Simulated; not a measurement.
Entries from a set of simulations; values are calculated unless marked as measured. Some values are withheld and marked by numbers in brackets.

## Collinear magnetic orders of GdZnPO

The structure is trigonal, space group R-3m (No. 166). Conventional cell: a = 3.935 Å, b = 3.935 Å, c = 30.653 Å, α = 90.00°, β = 90.00°, γ = 120.00°. Nearest to Gd lie 4 O at 2.30 to 2.35 Å and 3 P at 3.03 Å. Nearest to Zn lie 4 P at 2.39 to 2.57 Å. Nearest to P lie 4 Zn at 2.39 to 2.57 Å and 3 Gd at 3.03 Å. Nearest to O lie 4 Gd at 2.30 to 2.35 Å. Farther neighbours and most contacts between anions are not listed.

```xyz
8
Lattice="1.9677 1.1361 10.2175 -1.9677 1.1361 10.2175 0.0000 -2.2722 10.2175" Properties=species:S:1:pos:R:3 pbc="T T T"
Gd    0.0000    0.0000   11.6597
Gd    0.0000    0.0000   18.9929
Zn    0.0000    0.0000   24.6361
Zn    0.0000    0.0000    6.0164
P     0.0000    0.0000    3.4479
P     0.0000    0.0000   27.2046
O     0.0000    0.0000   21.2945
O     0.0000    0.0000    9.3580
```

```
method                            : PBEsol with U = 6 eV on Gd f; plane-wave spin-polarised DFT, collinear, default PAW files, self-consistent single point (and 2 further levels or steps)
program                           : unnamed code
settings of one run               : cutoff 420 eV, 10×10×10 k-mesh, Fermi-Dirac occupations, smearing width 0.1 eV, start orbitals atoms, PAW set soft 2
cost                              : 5 runs, 33 min in all on 4 threads of Arm Neoverse V1, shared host (the runs of this entry)
notes                             : In doubt: couplings from runs with rigid moments are approximate, which bears on exchange couplings and what follows from them. Functional: PBEsol with U = 6 eV on Gd f. The cell is a computed entry of a database, at its computed volume; whether it is the phase that this substance takes at low temperature was not checked, so the results belong to this structure alone. The 4f shell is half filled, so it carries no orbital moment to first order
lowest state found                : antiferromagnetic (initial antiferro +−)
largest site moment in that state : [1]
net moment a cell in that state   : 0 μB
next state                        : ferromagnetic, 1.36 meV a magnetic atom higher
```

Fill in the bracketed values.

[1] largest site moment in that state (GdZnPO): 6.86 μB. Of the runs that finished, the antiferromagnetic state from the start «antiferro +−» lies lowest, with moments up to 6.86 μB, 1.4 meV a magnetic atom below the next, a ferromagnetic state.

[Logs and program files are shortened in this print: banners, set-up blocks, solver, clock and traceback lines can be left out without a mark of their own.]

[Logs are printed without paths, hosts, clocks, repeated set-up lines and the standing remarks that a program may print on its own settings, such as how far it seeks lower states.]

[Hosts, paths, dates, database ids (printed as entryN), source tags and the programs' standing remarks are cut or masked in the printed files.]

[Where a cell is said to come from a database of computed structures, the database is the Materials Project.]
